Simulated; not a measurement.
# Charge state −1 of Cl_i (4-fold void) in ThCl4 (I4_1/amd), part 2 of 2

One charge state (−1) of a self-interstitial in ThCl4 (I4_1/amd), run in a cell of 40 host atoms with 1 Cl put in.

Plane-wave PAW DFT, PBEsol; relaxation and single points of a defect supercell at fixed charge in a uniform background.

So far: The starting structure; Relaxation, PBEsol.

**3. Levels and charges at this geometry**

Level of this step: plane-wave PAW DFT, PBEsol; single point of a charged defect supercell on the structure relaxed with PBEsol.

This run also reports how far each state near the gap is spread.

The input, qm1.point/input.yaml:

```yaml
crystal:
  checkpoint: "../qm1.relax.run"
  host: checkpoint
total_charge: -1
basis:
  ecutwfc: 420
  xc_grid: 2
hamiltonian:
  xc: pbesol
kpoints:
  mp_grid: { grid: [1, 1, 1] }
scf:
  occupations: { method: fermi_dirac, width: 0.01 }
  max_iter: 60
output:
  forces: true
  eigenvalues: true
  charged_corrections:
    epsilon: [4.06, 4.06, 3.65]
    static_epsilon: [11.69, 11.69, 6.61]
    defect_position: [0.375, 0.875, 0.395513]
  eigenstates: { localisation: true }
  populations: true
  band_densities: [{ bands: [v1, v1] }, { bands: [c1, c1] }]
  write_density: true
  write_potential: true
  volumetric_format: npy
  elf: true
checkpoint:
  read: "../qm1.relax.run"
  write: "../qm1.point.run"
  compress: false
  write_wavefunctions: false
  write_every: 100000
```

Started as:

```console
$ dft run input.yaml --threads 4 --pin off --max-ram 7536MiB --backend cpu --events-out ev --progress --plain --runs-dir out
```

Numbers of over 12 decimals in the logs are rounded to 6 here.

What it wrote:

```text
[...]
crystal.checkpoint: the structure is that of <dir>, a `relax` run, at its step 11: its result, under pbesol at a charge of -1 e; 41 atoms read, 0 with a starting moment; crystal.structure_sha256 for this input is
Th: projections on atomic orbitals take those of the free atom [Xe 4f14 5d10] 5f0 6s2 6p6 6d2 7s2, of charge +0.00 (hamiltonian.pseudopotentials.projection_atoms); [...]
[...]
Crystal: 41 atoms, lattice volume = 1070.020 Å³
Basis set: ecut = 420 eV, 20853 PW (Γ), exchange–correlation on 160×160×160 points (8 copies of the dense FFT grid, shifted against one another)
Bands: 205, of which v1, the nominal top of the filled ones, is band 164 counted from 1 (163 counted from 0)
Symmetry: 1 space group operations
[...]
k-points: 1
[...]
Stability of the state it starts from, as read at its close in the unpolarized treatment: not read negative (Ritz values of 1 − χ₀K, real part plus size of imaginary part, from 1.1 to 2.2, by its mixing steps under no symmetry)
[...]
iter 1 solved again at ethr=9.86e-12 eV; its pass at ethr=3.10e-3 eV (dr2=3.23e-8 eV) is discarded
[...]
SCF iter   2: F=-139536.535803 eV  HF=-139536.535803 eV  |F-HF|=9.69e-9  |Δ(HF+E_count)|=   5.83e-7  Δρ=6.42e-7  dr2=8.50e-9  ethr=9.69e-12  ⟨swp⟩=8.0  Hψ=1241  notcnv=0
SCF 1 converged in 2 iterations: F = -139536.535803 eV  dr2 = 8.50e-9
[...]
SCF converged after 2 iterations
Free energy (F): -139536.535803 eV
[...]
Internal energy: -139536.535803 eV  (E = F + TS)
E sigma→0 (E₀):  -139536.535803 eV
Fermi energy:    6.277067 eV
[...]
--- Forces (eV/Å), atoms counted from 1 ---
  atom   1  Th     0.00310945    -0.00000787     0.00028827
  atom   2  Th    -0.00002340    -0.00170548    -0.00265415
  [... 3 atoms left out ...]
  atom   6  Th     0.00218905    -0.00323888     0.00190460
  atom   7  Th     0.00334549    -0.00202714    -0.00297798
  [... 2 atoms left out ...]
  atom  10  Cl    -0.00417466     0.00092393     0.00217130
  [... 4 atoms left out ...]
  atom  15  Cl     0.00035108     0.00135780    -0.00039322
  [... 2 atoms left out ...]
  atom  18  Cl    -0.00232235    -0.00019714     0.00334023
  [... 8 atoms left out ...]
  atom  27  Cl     0.00699871     0.00354047    -0.00082903
  [... 2 atoms left out ...]
  atom  30  Cl     0.00113939    -0.00260254     0.00095414
  [... 6 atoms left out ...]
  atom  37  Cl     0.00196358    -0.00178466     0.00234854
  [... 3 atoms left out ...]
  atom  41  Cl    -0.00275876    -0.00497415    -0.00512647
  max |Σ_I F_I| component: 3.87e-5 eV/Å
[...]
F Makov-Payne    = n/a  (the rows are of the electrons' constant alone; dft place-levels tells what screens the charge)
[...]
--- Band table (eV) ---
[...]
--- Löwdin populations: 41 sites ---
  site symbol       q [e]
     0     Th     11.2524
     1     Th     11.2616
  [... 3 atoms left out ...]
     5     Th     11.2502
     6     Th     11.2638
  [... 2 atoms left out ...]
     9     Cl      7.1777
  [... 4 atoms left out ...]
    14     Cl      7.1964
  [... 2 atoms left out ...]
    17     Cl      7.1760
  [... 8 atoms left out ...]
    26     Cl      7.1727
  [... 2 atoms left out ...]
    29     Cl      7.1797
  [... 6 atoms left out ...]
    36     Cl      7.1780
  [... 3 atoms left out ...]
    40     Cl      7.1882
  spilling = 0.003323 (of n_electrons = 328.000000)
--- Band densities, each state counted as filled ---
  window                                       electrons  max residual (eV)  cut levels
  bands: [v1, v1]                               2.000000             3.4e-9           0
  bands: [c1, c1]                               2.000000             1.0e-4           0
```

Elapsed: 5.7 s, on 4 threads of Arm Neoverse V1, shared host; peak memory 1.1 GiB; 20 s of CPU time.

States next to the filling edge at the first k-point, on the run's own zero (eigenstates.tsv). The participation number counts the atoms that a state is spread over, of 41; bands count from 0.

| spin | band | energy (eV) | occupation | participation | largest share on | share |
| --- | --- | --- | --- | --- | --- | --- |
| both | 158 | 4.103 | 2.00 | 23.5 | Cl37 | 0.09 |
| both | 159 | 4.141 | 2.00 | 25.6 | Cl18 | 0.08 |
| both | 160 | 4.189 | 2.00 | 7.4 | Cl34 | 0.29 |
| both | 161 | 4.222 | 2.00 | 5.9 | Cl27 | 0.34 |
| both | 162 | 4.329 | 2.00 | 8.3 | Cl41 | 0.24 |
| both | 163 | 4.461 | 2.00 | 32.1 | Cl19 | 0.04 |
| both | 164 | 8.095 | 0.00 | 8.4 | Th2 | 0.20 |
| both | 165 | 8.113 | 0.00 | 7.7 | Th6 | 0.20 |
| both | 166 | 8.140 | 0.00 | 9.6 | Th2 | 0.17 |
| both | 167 | 8.143 | 0.00 | 7.6 | Th6 | 0.20 |
| both | 168 | 8.151 | 0.00 | 8.7 | Th5 | 0.18 |

Under PBEsol at the zone centre alone, the highest filled state is spread over 32 of 41 atoms, and the lowest empty one, 3.63 eV above it, is spread over 8 of 41 atoms.

Valence electrons by atom (Löwdin), nearest atoms first, with the excess over far atoms of the same element, which can also hold differences between inequivalent host sites (the log counts sites from 0):

| atom | distance from the centre (Å) | electrons | excess |
| --- | --- | --- | --- |
| Cl41 | 0.96 | 7.188 | 0.010 |
| Cl10 | 2.62 | 7.178 | 0.000 |
| Cl30 | 3.01 | 7.180 | 0.002 |
| Th2 | 3.06 | 11.262 | 0.015 |
| Cl37 | 3.11 | 7.178 | 0.000 |
| Cl27 | 3.16 | 7.173 | -0.005 |
| Cl18 | 3.22 | 7.176 | -0.002 |
| Th7 | 3.35 | 11.264 | 0.017 |

Smooth density of the highest filled band in the bc plane at fractional x = 0.375, through the centre, with atoms of Th and Cl within 0.45 Å of it.

Ten steps, logarithmic in the rise over the least value, from '_' (0.00 × 1e-2 Å⁻³) to '@' (4.05 × 1e-2 Å⁻³), each cell a mean:
```
__________________________..++%%@@@@##==....----::______________
::----::..__________________::++##%%##++::____..______________..
==++++==--..____________________::======::..________________..::
==++**++==::..________________............____________________::
::--====--::..______________..::==++++--..______________________
____......____________________::==**%%##++....__________________
______..::------..________..____--**%%@@##------..______________
____..::==**####++::____..::::..__--**##**--++++--..____________
______::==##@@@@%%++..____..::::..__..--::..==++==::..__________
______..--++%%@@@@**::______....____________..----::__________..
::..____..::==****==......________________________________..::--
++--..______..::::..__....__________......::--::..________..::==
==----++++::__________________..________..::==++==--________..--
::::**%%##++::____________..::----..______..::====::__________..
____==####**--..__________..--++**--::----..______::====::..____
____..--++==--______________::++**==++##**==::____--++++==::____
________..::..__..::....______::--::**@@@@##==..__..::----::____
__....______..__..----::____________--##%%##++::______..::..____
::----::..____..__::--::..____________::======..__::..__....____
--++**++--..__..____......________________....____::::......____
::++**##++::________________________..::::::..______..__..::::__
__--++**++--..______________..::..__..--==++==..________..::::..
____..----::..____________::++****==..::==****==..______________
________..________________::**@@@@%%++..::++**++::______________
```
Columns run along b (11.3 Å), rows up along c (11.9 Å). Atoms in or near the plane, at fractional coordinates: Th at (0.86, 0.15), Cl at (0.08, 0.46), Cl at (0.63, 0.69), Cl at (0.57, 0.34), Cl at (0.80, 0.42).

Smooth density of the lowest empty band in the bc plane at fractional x = 0.375, through the centre, with atoms of Th and Cl within 0.45 Å of it.

Ten steps, logarithmic in the rise over the least value, from '0' (0.00 Å⁻³) to '9' (0.20 Å⁻³), each cell a mean:
```
22100000000000000100000000000001
00000000000000000000000000000000
00000000000000000000000000000000
00000000000000000110000000000000
00000000000000000011000000000000
00000000000000000000000000000000
00000000000000000000000000000000
00000000000000000000000000000000
00000000000000001100000000000000
00000000000001002310000000000000
00000000000001111210111000000000
00000000000001233200112100000000
00000000000000123310001110000000
00000000000000012210110011000000
00000000000000000110122100000000
00000000000000011110022210000000
00000001000000001100012442000000
00001101100000000001101466400000
00001220100000000000122269951000
00000120000010000000123457997542
10000000010000000000012357899874
00000000011000000000000123278983
31000000001000000000000000032786
42100000000000011100000000011145
```
Columns run along b (11.3 Å), rows up along c (11.9 Å). Atoms in or near the plane, at fractional coordinates: Th at (0.86, 0.15), Cl at (0.08, 0.46), Cl at (0.63, 0.69), Cl at (0.57, 0.34), Cl at (0.80, 0.42).

Valence density in the bc plane at fractional x = 0.375, through the centre, with atoms of Th and Cl within 0.45 Å of it. It is the smooth field of the valence electrons, not physical close to the nuclei.

Ten even steps from '_' (0.0 e/Å³) to '@' (1.7 e/Å³), each cell a mean:
```
..________________________..--**%%**::..______......__________..
....________________________..::----::..______________________..
::::..____________________________....________________________..
........________________________________________________________
__________________________________..::::..______________________
__________________________________::++##**--..__________________
__________________________________::**@@@@@@++..________________
__________..::::::..______________..--##@@@@%%--..______________
__________::==####==::______......__..::==****--..______________
__________..--##@@%%==..____..........__....::..________________
::::..______..--++**++::..____..::::::..______________________..
**##**--..______..::::..________..::::........::....________..--
%%%%**%%++..____________________............--++**++--..______--
==%%##%%%%--..________________..::--::..__..--##@@@@%%==..____..
..--**%%##==..______________..--##%%##==..__..--##@@@@##--______
____..::--::..________________--%%@@##%%++..__..--++##**--..____
________....__________________..==%%%%@@%%--..__....::::..______
__________..............________..--**##**==::....::::::..______
__............::..........__________....::....::==##%%##==::____
..::------::::::........______________________..==%%##++##**::..
..::--++++--::....______________________________::**##====##**::
....::--==--::..________........__________........::++%%##%%%%--
______........__________..--====--..______..::::......::==++==::
________________________..--**%%##==..______..::::..____........
```
Columns run along b (11.3 Å), rows up along c (11.9 Å). Atoms in or near the plane, at fractional coordinates: Th at (0.86, 0.15), Cl at (0.08, 0.46), Cl at (0.63, 0.69), Cl at (0.57, 0.34), Cl at (0.80, 0.42).

**4. Outcome**

| Quantity | Value |
| --- | --- |
| charge | −1 |
| total moment | none, the run has no spin polarisation |
| energy gained in the first finished relaxation of this state as set up | 5.92 eV, from the start as set up |
| largest displacement from the places given at the start | 0.96 Å |
| neighbours of Cl41 | Th 2.79, Th 2.81, Cl 3.10, Cl 3.10, Cl 3.11, Cl 3.13 Å |
| highest filled state at the first k-point | spread over 32 of 41 atoms |
| lowest empty state at the first k-point | 3.63 eV above it, spread over 8 of 41 atoms |

In words: At charge −1 the cell relaxes by 5.92 eV from its start (a figure that depends in part on that start) in its first finished relaxation; after the last one (PBEsol) atoms stand up to 0.96 Å from the places given at the start; at the first k-point the highest filled state is spread over 32 of 41 atoms and the lowest empty one lies 3.63 eV above it. The energy fell by 5.917 eV from the randomly displaced start; against the sites as typed, Cl41 ends farthest off, by 0.96 Å, once the mean shift is taken out. Cl41 ends 0.96 Å from where it was put, so the defect's name tells the start alone. Limits: sampling at the zone centre alone can move energies of charged and open-shell states by tenths of an eV or more in cells of this size; PBEsol makes the gap too small and tends to spread out bound carriers; spin–orbit coupling, which can matter with heavy atoms, is left out.

[Logs are printed without paths, hosts, clocks, repeated set-up lines and the standing remarks that a program may print on its own settings, such as how far it seeks lower states.]

[Hosts, paths, dates, database ids (printed as entryN), source tags and the programs' standing remarks are cut or masked in the printed files.]

[A defect's name tells the site on which it was built; relaxed atoms can leave that site.]

[For some hosts the program warned that the k-mesh of the response run may be too coarse for force constants and the static dielectric constant; such warnings are not shown here.]
